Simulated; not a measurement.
# Lattice dynamics of ThSiO4 (I4_1/amd), part 2 of 2

Aim: the vibrations of ThSiO4 (I4_1/amd), their spectra, and whether the structure is stable.

DFT PBEsol, scalar-relativistic, plane waves, PAW.

So far. Step 4 (Tight relaxation): The largest force component left is 0.49 meV/Å. The volume is held at 13.43 Å³/atom, so a pressure of -1.06 GPa remains at this level. Step 5 (Modes at Γ): Before it was imposed, the acoustic sum rule was missed by 6.0e-5 eV/Å² and the charge sum rule by 6.7e-6 e. Small misses are needed for a sound result but don't prove that mesh and cutoff are converged. The lowest optical mode is real, 119 cm⁻¹.

## 6. Phonons on a q mesh

Stability and thermal properties need the whole zone. Linear response on a 2×2×2 q mesh gives force constants as far as a supercell of that size would, and the tensors from the zone-centre run are typed in so that the long-range dipole term is interpolated apart.

input.yaml

```yaml
crystal:
  lattice:
    - [-3.5741537195, 3.5741537195, 3.1542286643]
    - [3.5741537195, -3.5741537195, 3.1542286643]
    - [3.5741537195, 3.5741537195, -3.1542286643]
  atoms:
    - { symbol: Th, position: [0.0, 0.0, 0.0] }
    - { symbol: Th, position: [0.75, 0.25, 0.5] }
    - { symbol: Si, position: [0.5, 0.5, 0.0] }
    - { symbol: Si, position: [0.25, 0.75, 0.5] }
    - { symbol: O, position: [0.5098085462, 0.3329127885, 0.1768957577] }
    - { symbol: O, position: [0.0829127885, 0.4060170309, 0.3231042423] }
    - { symbol: O, position: [0.1560170309, 0.3329127885, 0.8231042423] }
    - { symbol: O, position: [0.0829127885, 0.7598085462, 0.6768957577] }
    - { symbol: O, position: [0.2401914538, 0.9170872115, 0.3231042423] }
    - { symbol: O, position: [0.6670872115, 0.4901914538, 0.8231042423] }
    - { symbol: O, position: [0.5939829691, 0.9170872115, 0.6768957577] }
    - { symbol: O, position: [0.6670872115, 0.8439829691, 0.1768957577] }
kpoints:
  mp_grid: { grid: [4, 4, 4] }
hamiltonian:
  xc: pbesol
scf:
  occupations: { method: fixed }
output:
  eigenvalues: true
phonons:
  method: dfpt
  qmesh: [2, 2, 2]
  temperatures: { t_max: 400, t_step: 50 }
  qpath:
    path:
      - [[0.0, 0.0, 0.0], [0.0, 0.0, 0.5], [-0.5, 0.5, 0.5], [0.0, 0.0, 0.0], [0.44470625, 0.44470625, -0.44470625], [0.25, 0.25, 0.25], [0.0, 0.5, 0.0], [-0.44470625, 0.55529375, 0.44470625], [-0.5, 0.5, 0.5]]
      - [[0.0, 0.0, 0.5], [0.25, 0.25, 0.25]]
    npoints: 10
  non_analytic_term:
    high_frequency_dielectric_tensor: [[3.6985, 0.0, 0.0], [0.0, 3.6985, 0.0], [0.0, 0.0, 3.9334]]
    born_effective_charges:
      - { species: Th, tensor: [[5.5488, 0.0, 0.0], [0.0, 5.5488, 0.0], [0.0, 0.0, 5.3659]] }
      - { species: Th, tensor: [[5.5488, 0.0, 0.0], [0.0, 5.5488, 0.0], [0.0, 0.0, 5.3659]] }
      - { species: Si, tensor: [[3.1342, 0.0, 0.0], [0.0, 3.1342, 0.0], [0.0, 0.0, 4.3188]] }
      - { species: Si, tensor: [[3.1342, 0.0, 0.0], [0.0, 3.1342, 0.0], [0.0, 0.0, 4.3188]] }
      - { species: O, tensor: [[-1.0581, 0.0, 0.0], [0.0, -3.2834, 0.2831], [0.0, 0.2764, -2.4212]] }
      - { species: O, tensor: [[-3.2834, 0.0, -0.2831], [0.0, -1.0581, 0.0], [-0.2764, 0.0, -2.4212]] }
      - { species: O, tensor: [[-1.0581, 0.0, 0.0], [0.0, -3.2834, -0.2831], [0.0, -0.2764, -2.4212]] }
      - { species: O, tensor: [[-3.2834, 0.0, 0.2831], [0.0, -1.0581, 0.0], [0.2764, 0.0, -2.4212]] }
      - { species: O, tensor: [[-1.0581, 0.0, 0.0], [0.0, -3.2834, 0.2831], [0.0, 0.2764, -2.4212]] }
      - { species: O, tensor: [[-3.2834, 0.0, 0.2831], [0.0, -1.0581, 0.0], [0.2764, 0.0, -2.4212]] }
      - { species: O, tensor: [[-1.0581, 0.0, 0.0], [0.0, -3.2834, -0.2831], [0.0, -0.2764, -2.4212]] }
      - { species: O, tensor: [[-3.2834, 0.0, -0.2831], [0.0, -1.0581, 0.0], [-0.2764, 0.0, -2.4212]] }
    source: "zone-centre run at this cell"
```

The run is started by

```sh
$ dft run input.yaml --threads 16 --pin off --max-ram 61440MiB --backend cuda --events-out ev --progress --plain --runs-dir out
```

Run time: 7.9 s. Hardware: 1 × NVIDIA GB200 with 16 threads of Arm Neoverse V2, shared host; peak memory 2.1 GiB; 42 s of CPU time.

This step gave:

| Item | Value |
| --- | --- |
| sum-rule residual before enforcement | 2.87e-5 eV/Å² |
| lowest frequency on the path | 0 cm⁻¹ |
| highest frequency on the path or at a solved wavevector | 1008 cm⁻¹ |
| mean frequency | 415.2 cm⁻¹ |
| Debye temperature (second moment) | 922 K |
| logarithmic mean frequency | 325.8 cm⁻¹ |
| lowest mode on the q mesh (acoustic modes at Γ apart) | 44.75 cm⁻¹ |
| zero-point energy per atom | 77.22 meV |
| heat capacity at 300 K | 17.80 J/(mol atoms K) |
| vibrational entropy at 300 K | 18.35 J/(mol atoms K) |
| edges of the widest gap between branches, on path and mesh | 616.4, 800.3 cm⁻¹ |

Frequencies (cm⁻¹) solved at each irreducible wavevector; negative means imaginary. Frequencies by wavevector, by row:

```
q in reciprocal lattice units  star  mode 1  mode 2  mode 3  mode 4  mode 34  mode 35  mode 36
                        0 0 0     1       0       0       0   119.4    860.3    883.5    895.4
                     0 0 -0.5     2    82.9    82.9   114.7   114.7    891.7    912.6    912.6
                     0 -0.5 0     4    61.7   101.7   109.9   118.3    863.6      885    986.6
               -0.5 -0.5 -0.5     1    44.8    44.8   100.5   100.5    844.7    948.5    948.5
```

Interpolated from a 2×2×2 q mesh, with the LO-TO term (at Γ the limit along the path; where Γ stands inside the path, tables give the limit on arrival). The phonon branches at the labelled points (cm⁻¹):

```
    point  branch 1  branch 2  branch 3  branch 4  branch 33  branch 34  branch 35  branch 36
        Γ         0         0         0       119        860        884        895        946
  halfway        49        69        84       107        873        888        894        940
        X        83        83       115       115        892        892        913        913
  halfway        83        83        92        92        864        864        936        936
        M        45        45       100       100        845        845        948        948
  halfway        37        68       103       124        848        883        913        944
        Γ         0         0         0       119        860        884        895        946
  halfway        58        58       116       116        849        853        888       1004
        Z        48        48        97       117        843        847        931        965
  halfway        79        85       111       128        852        865        892        975
        P        98        98       122       122        856        856        934        934
  halfway        82       100       111       126        847        867        894        971
        N        62       102       110       118        845        864        885        987
  halfway        58        84       118       124        847        852        898        983
       Z1        48        48        97       117        843        847        931        965
  halfway        46        46        97       108        844        846        940        957
        M        45        45       100       100        845        845        948        948
jump to X        83        83       115       115        892        892        913        913
  halfway        92        92       119       119        870        870        928        928
        P        98        98       122       122        856        856        934        934
```

The phonon density of states has structure finer than the step of the table below, so its rows give means over 50 cm⁻¹, whole bins alone (the curve runs from 5 to 1005 cm⁻¹). Peaks (cm⁻¹: height): 125.0: 0.0814, 195.0: 0.111, 275.0: 0.149, 425.0: 0.0989, 485.0: 0.0977, 805.0: 0.0946, 835.0: 0.108.

Tetrahedra on a 14×14×12 mesh, mean over bins of 10 cm-1. Interpolated from a 2×2×2 q mesh. The phonon density of states by wavenumber; means over each step:

wavenumber (cm⁻¹), phonon density of states (1/cm⁻¹/cell) and a bar:
```
       50      0.021 ######
      100      0.056 ################
      150      0.066 ###################
      200      0.091 ##########################
      250      0.042 ############
      300      0.104 ##############################
      350      0.020 ######
      400      0.012 ####
      450      0.071 #####################
      500      0.036 ##########
      550      0.025 #######
      600      0.015 ####
      650      0.000 
      700      0.000 
      750      0.000 
      800      0.036 ##########
      850      0.077 ######################
      900      0.026 #######
      950      0.013 ####
```

The partial phonon density of states has structure finer than the step of the table below, so its rows give means over 25 cm⁻¹, whole bins alone (the curve runs from -10 to 1048 cm⁻¹). Peaks (cm⁻¹: height): O 189.6: 0.0787, 282.8: 0.106, 435.8: 0.0658, 482.4: 0.0646, 562.3: 0.0353, 841.8: 0.0832; Si 189.6: 0.0145, 282.8: 0.0132, 429.2: 0.0187, 482.4: 0.0153, 562.3: 0.0119, 808.5: 0.0267, 888.3: 0.0188; Th 116.4: 0.0628.

Phonopy on the run's constants, 13x13x11 mesh, Gaussian sigma 7.6 cm-1. Interpolated from a 2×2×2 q mesh. Table of partial phonon density of states by wavenumber; means over each step; values in 1/cm⁻¹/cell:

```
wavenumber (cm⁻¹)        O       Si       Th
               25   7.1e-4   3.2e-4  0.00314
               50  0.00261  0.00120   0.0170
               75  0.00348  0.00149   0.0332
              100  0.00471  0.00206   0.0479
              125   0.0122  0.00372   0.0583
              150   0.0269  0.00263   0.0350
              175   0.0564  0.00898   0.0155
              200   0.0729   0.0123   0.0117
              225   0.0348  0.00486  0.00369
              250   0.0231  0.00292  0.00134
              275   0.0918   0.0115  0.00473
              300   0.0914   0.0118  0.00296
              325   0.0538  0.00784  0.00111
              350   0.0117  0.00376   9.8e-4
              375   6.5e-4   3.8e-4   2.0e-4
              400  0.00380   8.3e-4   4.1e-5
              425   0.0494   0.0135   4.3e-4
              450   0.0555   0.0123   4.0e-4
              475   0.0575   0.0129   7.0e-4
              500   0.0249  0.00551   3.6e-4
              525  0.00244   4.7e-4   2.1e-5
              550   0.0198  0.00724   3.0e-4
              575   0.0235  0.00791   2.7e-4
              600   0.0126  0.00441   1.1e-4
              625  0.00210   7.3e-4   1.3e-5
              650   2.8e-6   9.2e-7        0
              675        0        0        0
              700        0        0        0
              725        0        0        0
              750        0        0        0
              775   3.0e-4   2.0e-4        0
              800   0.0234   0.0148   1.2e-5
              825   0.0554   0.0240   8.2e-5
              850   0.0712   0.0146   1.9e-4
              875   0.0277   0.0135   9.2e-5
              900   0.0161   0.0119   4.2e-5
              925  0.00566  0.00368   2.3e-5
              950  0.00825  0.00555   4.2e-5
              975  0.00940  0.00709   3.2e-5
             1000  0.00370  0.00300   1.1e-5
             1025   1.1e-4   9.7e-5        0
```

Harmonic thermodynamic functions per atom, from the density of states. Interpolated from a 2×2×2 q mesh. Thermodynamic functions, by row:

```
T (K)  F_vib (meV/atom)  S (J/mol-atom/K)  C_V (J/mol-atom/K)
    0             77.22                 0                   0
   50             77.05             1.172               2.637
  100             75.62             4.503               7.432
  200             67.08             11.89               13.99
  300             51.32             18.35                17.8
  400             29.39             23.81                20.1
```

Harmonic mean-square displacement, third of the trace. Interpolated from a 2×2×2 q mesh. Mean square displacements, by row:

```
T (K)  Th1 U_eq (Å²)  Th2 U_eq (Å²)  Si3 U_eq (Å²)  Si4 U_eq (Å²)  O5 U_eq (Å²)  O6 U_eq (Å²)  O7 U_eq (Å²)  O8 U_eq (Å²)  O9 U_eq (Å²)  O10 U_eq (Å²)  O11 U_eq (Å²)  O12 U_eq (Å²)
    0        6.90e-4        6.90e-4        0.00159        0.00159       0.00329       0.00329       0.00329       0.00329       0.00329        0.00329        0.00329        0.00329
  100        0.00132        0.00132        0.00201        0.00201       0.00386       0.00386       0.00386       0.00386       0.00386        0.00386        0.00386        0.00386
  300        0.00352        0.00352        0.00386        0.00386       0.00719       0.00719       0.00719       0.00719       0.00719        0.00719        0.00719        0.00719
  600        0.00695        0.00695        0.00711        0.00711       0.01325       0.01325       0.01325       0.01325       0.01325        0.01325        0.01325        0.01325
```

Symmetry leaves 4 wavevectors to solve. The lowest mode among them, the acoustic zeros apart, lies at q = (-0.5, -0.5, -0.5) and is real, 44.8 cm⁻¹.

## 7. Summary of results

```
space group after relaxation (within 0.01 Å)            : I4_1/amd
volume per atom                                         : 13.4 Å³
gap on the k-mesh                                       : 4.96 eV
highest optical mode at the zone centre (no LO-TO term) : 895 cm⁻¹
top of the zone-centre spectrum with the field          : 1008 cm⁻¹
lowest optical zone-centre mode                         : 119 cm⁻¹
mean high-frequency dielectric constant                 : 3.78
mean static dielectric constant                         : 13.2
largest Born charge (third of the trace)                : 5.49 e
lowest mode on the q mesh (acoustic modes at Γ apart)   : 44.8 cm⁻¹
highest frequency on the path or at a solved wavevector : 1008 cm⁻¹
zero-point energy per atom                              : 77.2 meV
heat capacity at 300 K                                  : 17.8 J/(mol atoms K)
vibrational entropy at 300 K                            : 18.3 J/(mol atoms K)
Debye temperature (second moment)                       : 922 K
imaginary modes on the 2×2×2 q mesh                     : none
```

In words: The structure is a minimum as far as tested: no mode is imaginary at the 4 irreducible wavevectors of the 2×2×2 mesh, and the softest away from the acoustic zeros lies at 45 cm⁻¹. Without the field, the optical modes at Γ span 119 to 895 cm⁻¹. With the macroscopic field of the longitudinal modes the top of the zone-centre spectrum lies at 1008 cm⁻¹, against 895 cm⁻¹ without it. Lattice motion raises the mean dielectric constant from 3.777 to 13.19. The strongest infrared line is at 803 cm⁻¹. On the path and the mesh, the widest gap between branches runs from 616 to 800 cm⁻¹. The volume was held at that of the database entry and not relaxed, so the modes belong to a cell under -1.06 GPa at this level. The program warns that the interpolation holds no quadrupole term, so branches close to Γ can be off in this crystal. Spin-orbit coupling is left out, which can matter for the heavy elements here. These are harmonic frequencies at zero temperature: anharmonic shifts, linewidths and thermal expansion are left out.

[Logs are printed without paths, hosts, clocks, repeated set-up lines and the standing remarks that a program may print on its own settings, such as how far it seeks lower states.]

[Hosts, paths, dates, database ids (printed as entryN), source tags and the programs' standing remarks are cut or masked in the printed files.]
